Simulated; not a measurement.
# SiC (Moissanite 3C): band edges, effective masses and transport

Aim: where do the bands of SiC (Moissanite 3C) have their extrema, how heavy are electrons and holes, and what Seebeck coefficient follows?

Calculated with an electronic-structure code; DFT PBE, scalar-relativistic, plane waves, norm-conserving pseudopotentials.

**Measured values to reproduce.**

For SiC, cubic 3C zincblende (literature value), “Insight into the structural, elastic and electronic properties of a new orthorhombic 6O-SiC polytype” (2020, pmc:7200658) quotes earlier work: band gap (indirect gap) 2.4 eV [literature value; measurement temperature and method not stated].

## 1. Set-up

It takes space group F-43m (No. 216, cubic). Conventional cell: a = 4.358 Å, b = 4.358 Å, c = 4.358 Å, α = 90.00°, β = 90.00°, γ = 90.00°. Si has 4 C at 1.89 Å nearest. C has 4 Si at 1.89 Å nearest. Farther neighbours are not listed.

## 2. A first look on a coarse mesh

A coarse mesh with broad smearing shows cheaply whether there is a gap and how far the cell is from rest. The later settings follow from it.

File input.yaml:

```yaml
crystal:
  lattice:
    - [0.0, 2.179, 2.179]
    - [2.179, 0.0, 2.179]
    - [2.179, 2.179, 0.0]
  atoms:
    - { symbol: Si, position: [0.0, 0.0, 0.0] }
    - { symbol: C, position: [0.75, 0.75, 0.75] }
kpoints:
  mp_grid: { grid: [8, 8, 8] }
hamiltonian:
  xc: pbe
  pseudopotentials: { kind: nc }
scf:
  occupations: { method: gaussian, width: 0.05 }
output:
  forces: true
  stress: true
  eigenvalues: true
```

Run with:

```
$ dft run input.yaml --threads 4 --pin off --max-ram 9216MiB --backend cpu --events-out ev --progress --plain --runs-dir out
```

Numbers of over 12 decimals in the logs are rounded to 6 here.

The log of the run:

```text
Engine: dft, aarch64-unknown-linux-gnu
Pseudopotentials: kind: nc
Pseudopotential: Si, nc, valence charge 4, recommended cutoff 489.804952 eV (normal), Si.nc.paw
Pseudopotential: C, nc, valence charge 4, recommended cutoff 1115.666836 eV (normal), C.nc.paw
Functional definition: PBE
  parameter kappa = 0.804
  parameter beta = 0.066725
  exchange = pbe_x(kappa = kappa, mu = beta*pi^2/3)
  correlation = pbe_c(beta = beta)
Crystal: 2 atoms, lattice volume = 20.692 Å³
Basis set: ecut = 1115.666836 eV, 1807 PW (Γ), exchange–correlation on 72×72×72 points (8 copies of the dense FFT grid, shifted against one another)
Bands: 8, of which v1, the nominal top of the filled ones, is band 4 counted from 1 (3 counted from 0)
Symmetry: 24 space group operations
Space group: F-43m (ITA 216), of the structure as read, at distance tolerance 2.7e-5 Å
k-points: 29 of 512 (time reversal used)
Non-local potential: Si, projectors of the file, l = 0: 2, l = 1: 2, l = 2: 2
Non-local potential: C, projectors of the file, l = 0: 2, l = 1: 2
Initial density: superposition of atomic densities (chi_scale 0.1, normalization cell, long waves kept (reshape's long-wave potential 0.00 eV rms))
Initial wavefunctions: pseudopotential atomic-orbital guess
Functional: x = pbe(κ = 0.804, μ = 0.219515), c = pbe(β = 0.066725)
SCF iter   1: F=—  HF=-281.085782 eV  |F-HF|=—  |Δ(HF+E_count)|=         —  Δρ=1.41e-1  dr2=4.97e0  ethr=3.10e-3  ⟨swp⟩=6.2  Hψ=2124  notcnv=0
preconditioner: auto → none  [insulator: Δε(μ)=3.284 eV  Ē_g=14.737 eV  σ=0.050 eV  W_gap=1.00  n_scr=0 (ndim 8)  ℏωp=23.1 eV  f_vac=0.000  D(μ)=0.00/eV (n_scr^D=0)  ε∞_Penn≈3.5]
SCF iter   2: F=—  HF=-279.627057 eV  |F-HF|=—  |Δ(HF+E_count)|=    1.46e0  Δρ=4.88e-2  dr2=3.07e-1  ethr=3.10e-3  ⟨swp⟩=3.5  Hψ=841  notcnv=0
SCF iter   3: F=—  HF=-279.556796 eV  |F-HF|=—  |Δ(HF+E_count)|=   7.03e-2  Δρ=1.95e-2  dr2=4.03e-2  ethr=3.10e-3  ⟨swp⟩=2.9  Hψ=495  notcnv=0
SCF iter   4: F=—  HF=-279.555413 eV  |F-HF|=—  |Δ(HF+E_count)|=   1.38e-3  Δρ=1.16e-3  dr2=1.99e-4  ethr=5.03e-4  ⟨swp⟩=2.0  Hψ=348  notcnv=0
SCF iter   5: F=—  HF=-279.555493 eV  |F-HF|=—  |Δ(HF+E_count)|=   8.04e-5  Δρ=2.20e-4  dr2=3.53e-6  ethr=2.49e-6  ⟨swp⟩=2.2  Hψ=345  notcnv=0
SCF iter   6: F=—  HF=-279.555499 eV  |F-HF|=—  |Δ(HF+E_count)|=   6.38e-6  Δρ=2.55e-5  dr2=8.19e-8  ethr=1.25e-9  ⟨swp⟩=5.3  Hψ=1500  notcnv=0
SCF iter   7: F=-279.555499 eV  HF=-279.555499 eV  |F-HF|=9.04e-10  |Δ(HF+E_count)|=  6.71e-11  Δρ=4.96e-6  dr2=2.67e-9  ethr=1.02e-9  ⟨swp⟩=3.0  Hψ=886  notcnv=0
SCF 1 converged in 7 iterations: F = -279.555499 eV  dr2 = 2.67e-9
SCF converged after 7 iterations
Free energy (F): -279.555499 eV
Harris-Foulkes:  -279.555499 eV  (|F-HF|=9.04e-10)
Internal energy: -279.555499 eV  (E = F + TS)
E sigma→0 (E₀):  -279.555499 eV
Fermi energy:    10.175523 eV
--- Per-component energies (eV) ---
  E_band       = 28.804917
  E_kinetic    = 161.036318
  E_local      = -105.231263  (includes V_loc(G=0)·N_el)
  E_nonlocal   = 20.490156
  E_hartree    = 31.836662
  E_xc         = -102.903593
  E_vxc        = -111.163206  (∫ρ·V_xc dr)
  E_ewald      = -284.783780
  E_smearing   = -0.000000  (= −TS)
  E_closure    = 0.000000  (closes the sum)
  Σ components = -279.555499   (vs F -279.555499, Δ=0.00e0)
--- Forces (eV/Å), atoms counted from 1 ---
  atom   1  Si    -0.00000000    -0.00000000     0.00000000
  atom   2  C      0.00000000    -0.00000000    -0.00000000
  max |Σ_I F_I| component: 7.40e-17 eV/Å
--- Stress (GPa, compression-positive) ---
        3.438922      -0.000000      -0.000000
        0.000000       3.438922       0.000000
       -0.000000       0.000000       3.438922
  P = ⅓ Tr σ = 3.4389 GPa (34.389 kbar)
--- Band table (eV; the first three rows and the last of 29) ---
  k-point 0: bands = ["-5.9149", "9.5014", "9.5014", "9.5014", "15.7116", "16.7922", "16.7922", "16.7922"]
  k-point 1: bands = ["-5.6102", "8.0141", "9.2997", "9.2997", "15.9543", "17.1434", "17.1434", "17.3172"]
  k-point 2: bands = ["-4.7193", "5.2024", "8.8935", "8.8935", "15.4732", "17.3937", "17.3937", "18.8373"]
  k-point 28: bands = ["-0.6644", "2.4692", "4.5072", "4.8055", "14.7046", "18.9263", "18.9422", "19.2663"]
```

It took 1.2 s on 4 threads of Arm Neoverse V1, shared host; peak memory 0.23 GiB.

This step gave:

```yaml
free_energy: -279.5555 eV
pressure: 3.439 GPa
energy_per_atom: -139.7777 eV
volume_per_atom: 10.35 Å³
vbm_k: 0, 0, 0
cbm_k: 0, -0.5, -0.5
gap_on_the_ground_state_mesh: 1.348 eV
direct_gap_on_the_ground_state_mesh: 4.541 eV
```

The cell starts compressed (3.4 GPa), and the mesh shows a gap of 1.35 eV.

## 3. The cell as tabulated

The cell keeps its given size, so that the results do not carry the functional's error in volume. Symmetry or small forces leave the ions in place.

input.yaml, the sections that differ from step 2:

```yaml
kpoints:
  mp_grid: { grid: [10, 10, 10] }
scf:
  occupations: { method: gaussian, width: 0.02 }
output:
  forces: true
  stress: true
  eigenvalues: true
  populations: true
  write_density: true
  write_potential: true
  elf: true
  volumetric_format: npy
# crystal, hamiltonian: as in step 2
```

The log of the run:

```text
[...]
Crystal: 2 atoms, lattice volume = 20.692 Å³
Basis set: ecut = 1115.666836 eV, 1807 PW (Γ), exchange–correlation on 72×72×72 points (8 copies of the dense FFT grid, shifted against one another)
Bands: 8, of which v1, the nominal top of the filled ones, is band 4 counted from 1 (3 counted from 0)
Symmetry: 24 space group operations
[...]
k-points: 47 of 1000 (time reversal used)
[...]
SCF iter   1: F=—  HF=-281.085992 eV  |F-HF|=—  |Δ(HF+E_count)|=         —  Δρ=1.41e-1  dr2=4.97e0  ethr=3.10e-3  ⟨swp⟩=6.4  Hψ=3486  notcnv=0
[...]
SCF iter   7: F=-279.556549 eV  HF=-279.556549 eV  |F-HF|=7.73e-10  |Δ(HF+E_count)|=   1.02e-8  Δρ=4.81e-6  dr2=2.48e-9  ethr=1.25e-9  ⟨swp⟩=10.0  Hψ=2724  notcnv=0
SCF 1 converged in 7 iterations: F = -279.556549 eV  dr2 = 2.48e-9
SCF converged after 7 iterations
Free energy (F): -279.556549 eV
[...]
Internal energy: -279.556549 eV  (E = F + TS)
E sigma→0 (E₀):  -279.556549 eV
Fermi energy:    10.174930 eV
[...]
--- Stress (GPa, compression-positive) ---
        3.433208       0.000000       0.000000
       -0.000000       3.433208       0.000000
        0.000000       0.000000       3.433208
  P = ⅓ Tr σ = 3.4332 GPa (34.332 kbar)
--- Band table (eV; the first three rows and the last of 47) ---
[...]
--- Löwdin populations: 2 sites ---
  site symbol       q [e]
     0     Si      2.9174
     1      C      5.0105
  spilling = 0.009015 (of n_electrons = 8.000000)
```

Elapsed: 1.3 s, on 4 threads; peak memory 0.3 GiB; 5 s of CPU time.

Numbers from this step:

| Item | Value |
| --- | --- |
| free energy | -279.5565 eV |
| pressure | 3.433 GPa |
| energy per atom | -139.7783 eV |
| gap on the ground-state mesh | 1.349 eV |
| direct gap on the ground-state mesh | 4.542 eV |

Electrostatic potential energy in the ac plane of a cell with a along [110], b along [-110] and c along [001] of the cube at fractional y = 0.000, with atoms of Si and C within 0.2 Å of it. With pseudopotentials it is smooth inside the atoms' cores, unlike the true potential.

Ten even steps from '_' (-85 eV) to '@' (13 eV), each cell a mean:
```
__--%%@@@@@@%%--__..**%%@@@@%%**..
++##%%@@@@@@%%##++**%%@@@@@@@@%%**
%%@@@@@@@@@@@@@@%%@@@@@@@@@@@@@@@@
@@@@@@@@@@@@@@@@@@@@@@@@@@@@@@@@@@
@@@@@@@@@@@@@@@@@@@@@@@@@@@@@@@@@@
@@@@@@@@@@@@@@@@@@@@@@@@@@@@@@@@@@
@@@@@@@@@@@@@@@@@@@@@@@@@@@@@@@@@@
@@@@@@##++##@@@@@@@@@@%%++**%%@@@@
@@@@%%==__==%%@@@@@@@@**....**@@@@
##%%%%++::++%%%%##%%%%##----##%%%%
::**%%%%##%%%%++::==##%%####%%##--
__::##@@@@@@##::____++%%@@@@%%++__
```
Columns run along a (6.2 Å; values clipped at the 3rd and 97th percentile), rows up along c (4.4 Å), edges of the conventional cell, whose origin can differ from the input's. Atoms in or near the plane, at fractional coordinates: Si at (0.50, 0.00), Si at (0.00, 0.00), C at (0.75, 0.25), C at (0.25, 0.25).

Valence density in the ac plane of a cell with a along [110], b along [-110] and c along [001] of the cube at fractional y = 0.000, with atoms of Si and C within 0.2 Å of it. It is the smooth field of the valence electrons, not physical close to the nuclei.

Ten even steps from '0' (0.1 e/Å³) to '9' (1.7 e/Å³), each cell a mean:
```
01110110001100110
11000001111000011
11000001110000001
00000000000000000
00000000000000000
00011100000011000
00134210000233200
01368621001488410
12596952113788731
13699953124899842
13466643124566541
01222221002222220
```
Columns run along a (6.2 Å), rows up along c (4.4 Å), edges of the conventional cell, whose origin can differ from the input's. Atoms in or near the plane, at fractional coordinates: Si at (0.50, 0.00), Si at (0.00, 0.00), C at (0.75, 0.25), C at (0.25, 0.25).

ELF in the ac plane of a cell with a along [110], b along [-110] and c along [001] of the cube at fractional y = 0.000, with atoms of Si and C within 0.2 Å of it. It is the smooth field of the valence electrons, not physical close to the nuclei.

Values, 7 rows by 16 columns, each cell a mean:
```
0.12 0.20 0.33 0.29 0.27 0.33 0.27 0.14 0.12 0.20 0.33 0.29 0.27 0.33 0.27 0.14
0.34 0.28 0.15 0.07 0.05 0.11 0.23 0.32 0.34 0.28 0.15 0.07 0.05 0.11 0.23 0.32
0.09 0.08 0.08 0.14 0.16 0.10 0.07 0.08 0.09 0.08 0.08 0.14 0.16 0.10 0.07 0.08
0.03 0.11 0.35 0.59 0.64 0.47 0.20 0.05 0.03 0.11 0.35 0.59 0.64 0.47 0.20 0.05
0.18 0.44 0.65 0.52 0.45 0.64 0.56 0.27 0.18 0.44 0.65 0.52 0.45 0.64 0.56 0.27
0.43 0.79 0.84 0.49 0.32 0.75 0.85 0.59 0.43 0.79 0.84 0.49 0.32 0.75 0.85 0.59
0.10 0.57 0.83 0.77 0.73 0.82 0.74 0.26 0.10 0.57 0.83 0.77 0.73 0.82 0.74 0.26
```
Columns run along a (6.2 Å), rows up along c (4.4 Å), edges of the conventional cell, whose origin can differ from the input's. Atoms in or near the plane, at fractional coordinates: Si at (0.50, 0.00), Si at (0.00, 0.00), C at (0.75, 0.25), C at (0.25, 0.25).

## 4. Band mesh and path

Transport needs the bands over the whole zone. They are solved at fixed density on 20×20×20 points, with empty bands.

input.yaml, the sections that differ from step 3:

```yaml
kpoints:
  mp_grid: { grid: [10, 10, 10] }
  band_path:
    path:
      - [[0.0, 0.0, 0.0], [-0.5, -0.5, 0.0], [-0.375, -0.375, 0.25]]
      - [[-0.375, 0.0, 0.375], [0.0, 0.0, 0.0], [0.0, 0.0, 0.5], [-0.5, -0.25, 0.25], [-0.5, -0.5, 0.0]]
    npoints: 8
scf:
  occupations: { method: gaussian, width: 0.01 }
  n_extra_bands: 8
output:
  eigenvalues: true
  boltztrap: { nscf_kmesh: [20, 20, 20] }
checkpoint:
  read: start.run
  write: ck
  compress: false
  write_wavefunctions: false
  write_every: 100000
# crystal, hamiltonian: as in step 3
```

The log of the run:

```text
Warning: checkpoint.read: basis.xc_grid differs: saved 2, current 1 (points along each axis for each point of the dense box; where the key is left out runs that use forces, runs that use the stress, dielectric runs by a finite field, finite-displacement phonons, runs of phonons.displacement_patterns under a GGA or a meta-GGA, phonons by method: dfpt, dielectric runs by the response, runs on support functions, runs on [...]
[...]
Crystal: 2 atoms, lattice volume = 20.692 Å³
Basis set: ecut = 1115.666836 eV, 1807 PW (Γ)
Bands: 12, of which v1, the nominal top of the filled ones, is band 4 counted from 1 (3 counted from 0)
Symmetry: 24 space group operations
[...]
k-points: 47 of 1000 (time reversal used)
[...]
iter 1 solved again at ethr=1.19e-7 eV; its pass at ethr=3.10e-3 eV (dr2=9.50e-6 eV) is discarded
SCF iter   1: F=—  HF=-279.556549 eV  |F-HF|=—  |Δ(HF+E_count)|=         —  Δρ=5.25e-6  dr2=2.87e-9  ethr=1.19e-7  ⟨swp⟩=3.1  Hψ=6221  notcnv=0
eigensolver tolerance schedule: the retry pair's looser diagonalisation over-reported the residual by 3305.71 of it (diagonalisation noise at 0.14 of the residual, at the tolerance the schedule requests for it); recorded, not acted on — ethr = c·dr2/N_el stays at c = 1.0e-1
[...]
SCF iter   2: F=-279.556549 eV  HF=-279.556549 eV  |F-HF|=4.55e-12  |Δ(HF+E_count)|=   1.33e-8  Δρ=1.67e-6  dr2=3.72e-10  ethr=3.59e-11  ⟨swp⟩=4.7  Hψ=1816  notcnv=0
SCF 1 converged in 2 iterations: F = -279.556549 eV  dr2 = 3.72e-10
NSCF: frozen V_eff on 50 k-points
[...]
SCF converged after 2 iterations
Free energy (F): -279.556549 eV
[...]
Internal energy: -279.556549 eV  (E = F + TS)
E sigma→0 (E₀):  -279.556549 eV
Fermi energy:    10.174952 eV
[...]
--- Band table (eV; the first three rows and the last of 47) ---
  k-point 0: bands = [-5.9154, 9.5005, 9.5005, 9.5005, 15.7108, 16.7920, 16.7920, 16.7920, ... 4 higher]
  k-point 1: bands = [-5.7201, 8.4894, 9.3663, 9.3663, 15.9750, 17.0351, 17.0351, 17.0655, ... 4 higher]
  k-point 2: bands = [-5.1427, 6.3668, 9.0584, 9.0584, 15.6874, 17.3943, 17.3943, 18.2662, ... 4 higher]
  k-point 46: bands = [-0.6894, 2.3562, 4.6993, 4.9186, 14.1794, 17.5462, 19.5147, 20.6912, ... 4 higher]
```

Elapsed: 5.4 s, on 4 threads; peak memory 0.29 GiB.

Electronic bands along the path, in eV, zero at the Fermi level of the run; v1 is the highest filled band, c1 the lowest empty one:

```
    point     v3     v2     v1    c1    c2
        Γ  -0.67  -0.67  -0.67  5.54  6.62
  halfway  -4.03  -2.61  -2.61  3.37  5.66
        X  -8.48  -3.87  -3.87  0.67  3.64
  halfway  -8.32  -4.91  -3.71  1.42  4.62
        U  -7.96  -6.22  -3.27  2.42  7.08
jump to K  -7.96  -6.22  -3.27  2.42  7.08
  halfway  -5.16  -3.60  -1.21  6.09  7.15
        Γ  -0.67  -0.67  -0.67  5.54  6.62
  halfway  -4.97  -1.28  -1.28  5.30  7.22
        L  -9.22  -1.73  -1.73  4.74  6.54
  halfway  -8.51  -4.39  -2.94  4.57  6.59
        W  -7.71  -5.67  -5.37  4.53  8.75
  halfway  -8.17  -4.75  -4.73  2.38  5.33
        X  -8.48  -3.87  -3.87  0.67  3.64
```

The electronic bands as a text plot (rows in eV, shown from -8.7 to 3.6 only):

```
    3.4 |     ++     +     +
    2.9 |
    2.4 |       ++       ++                                  +
    1.8 |               +                                     +
    1.3 |         +    +                                       +
    0.8 |          ++++                                         +
    0.3 |
   -0.2 |
   -0.7 |**                      **********
   -1.2 | ***                   *    *  *  ****
   -1.7 |  ***                **   **          *****
   -2.3 |                   **   ****    **         **
   -2.8 |    ***           *                        * *
   -3.3 |       ***      **                *         *
   -3.8 |     **   ******       ***                    *        *
   -4.3 |             *                               * *     **
   -4.8 |              *      **            *            *   *
   -5.3 |       **      *       *                      *  ***
   -5.9 |                *  **                          ***
   -6.4 |         *       **  **             **
   -6.9 |
   -7.4 |                   **
   -7.9 |          **    ***                   *        *****
   -8.4 |            ****                             **     ****
         Γ           X  U|K            Γ         L        W     X
```

On this path the gap is indirect, 1.35 eV, with the valence top at Γ and the conduction bottom at X. The least direct gap is 4.54 eV.

## 5. Effective masses

Central differences along 13 directions give the curvature at each extremum. Two step lengths are used, which the caption names.

input.yaml, the sections that differ from step 4:

```yaml
kpoints:
  mp_grid: { grid: [10, 10, 10] }
output:
  eigenvalues: true
  eigenstates:
    kpoints:
      - [0.0, -0.5, -0.5]
      - [0.0, -0.497225611, -0.497225611]
      - [0.002774389, -0.5, -0.497225611]
      - [0.002774389, -0.497225611, -0.5]
      - [0.001961789, -0.498038211, -0.496076421]
      - [-0.001961789, -0.498038211, -0.5]
      - [0.001961789, -0.496076421, -0.498038211]
      - [-0.001961789, -0.5, -0.498038211]
      [... 98 more points cut here ...]
# crystal, hamiltonian, scf, checkpoint: as in step 4
```

The log of the run:

```text
[...]
Crystal: 2 atoms, lattice volume = 20.692 Å³
Basis set: ecut = 1115.666836 eV, 1807 PW (Γ)
Bands: 12, of which v1, the nominal top of the filled ones, is band 4 counted from 1 (3 counted from 0)
Symmetry: 24 space group operations
[...]
k-points: 47 of 1000 (time reversal used)
[...]
SCF iter   2: F=-279.556549 eV  HF=-279.556549 eV  |F-HF|=4.55e-12  |Δ(HF+E_count)|=   1.33e-8  Δρ=1.67e-6  dr2=3.72e-10  ethr=3.59e-11  ⟨swp⟩=4.7  Hψ=1816  notcnv=0
SCF 1 converged in 2 iterations: F = -279.556549 eV  dr2 = 3.72e-10
[...]
SCF converged after 2 iterations
Free energy (F): -279.556549 eV
[...]
Internal energy: -279.556549 eV  (E = F + TS)
E sigma→0 (E₀):  -279.556549 eV
Fermi energy:    10.174952 eV
[...]
--- Band table (eV; the first three rows and the last of 47) ---
  k-point 0: bands = [-5.9154, 9.5005, 9.5005, 9.5005, 15.7108, 16.7920, 16.7920, 16.7920, ... 4 higher]
  k-point 1: bands = [-5.7201, 8.4894, 9.3663, 9.3663, 15.9750, 17.0351, 17.0351, 17.0655, ... 4 higher]
  k-point 2: bands = [-5.1427, 6.3668, 9.0584, 9.0584, 15.6874, 17.3943, 17.3943, 18.2662, ... 4 higher]
  k-point 46: bands = [-0.6894, 2.3562, 4.6993, 4.9186, 14.1794, 17.5462, 19.5147, 20.6912, ... 4 higher]
```

Elapsed: 2.8 s, on 4 threads; peak memory 0.25 GiB.

This step gave:

```
gap                             : 1.349 eV
least direct gap at the extrema : 4.542 eV
```

Principal masses from central differences at 0.008 and 0.03 1/Å; none where several bands meet, where no mass tensor could be fitted or where the gap at the point is too small for a parabola. Band extrema:

```
      band  point  k1    k2    k3  valleys in the zone  degeneracy  E - E_VBM (eV)  direct gap there (eV)  m1 (m_e)  m2 (m_e)  m3 (m_e)  DOS mass of one valley (m_e)  conductivity mass (m_e)  non-parabolicity (1/eV)
conduction      X   0  -0.5  -0.5                    3           1           1.349                  4.542     0.227     0.227     0.673                         0.326                    0.291                        -
   valence      Γ   0     0     0                    1           3               0                   6.21         -         -         -                             -                        -                        -
```

Cartesian directions of the cell. Directional masses, by row:

```
      band  point  branch from the edge  offset from the edge (eV)  m along 100 (m_e)  m along 010 (m_e)  m along 001 (m_e)  m along 110 (m_e)  m along 101 (m_e)  m along 011 (m_e)  m along 111 (m_e)
conduction      X                     1                          0              0.673              0.227              0.227              0.339              0.339              0.227              0.291
   valence      Γ                     1                          0              0.592              0.592              0.592               14.6               14.6               14.6               1.65
   valence      Γ                     2                          0              0.592              0.592              0.592              0.592              0.592              0.592               1.65
   valence      Γ                     3                          0              0.367              0.367              0.367               0.23               0.23               0.23              0.205
```

Band alignment, in eV, zero at the valence-band maximum:

```
              energy (eV)
conduction X         1.35
   valence Γ         0.00
   valence Γ         0.00
   valence Γ         0.00
```

The refined gap is 1.349 eV, within a few meV of the value on the ground-state mesh. The valence top is threefold here, which spin–orbit coupling would split.

(Part 1 of 2 ends here.)

[Launcher and loader lines and one remark on files are left out of these logs.]

[Logs are printed without paths, hosts, clocks, repeated set-up lines and the standing remarks that a program may print on its own settings, such as how far it seeks lower states.]

[Hosts, paths, dates, database ids (printed as entryN), source tags and the programs' standing remarks are cut or masked in the printed files.]
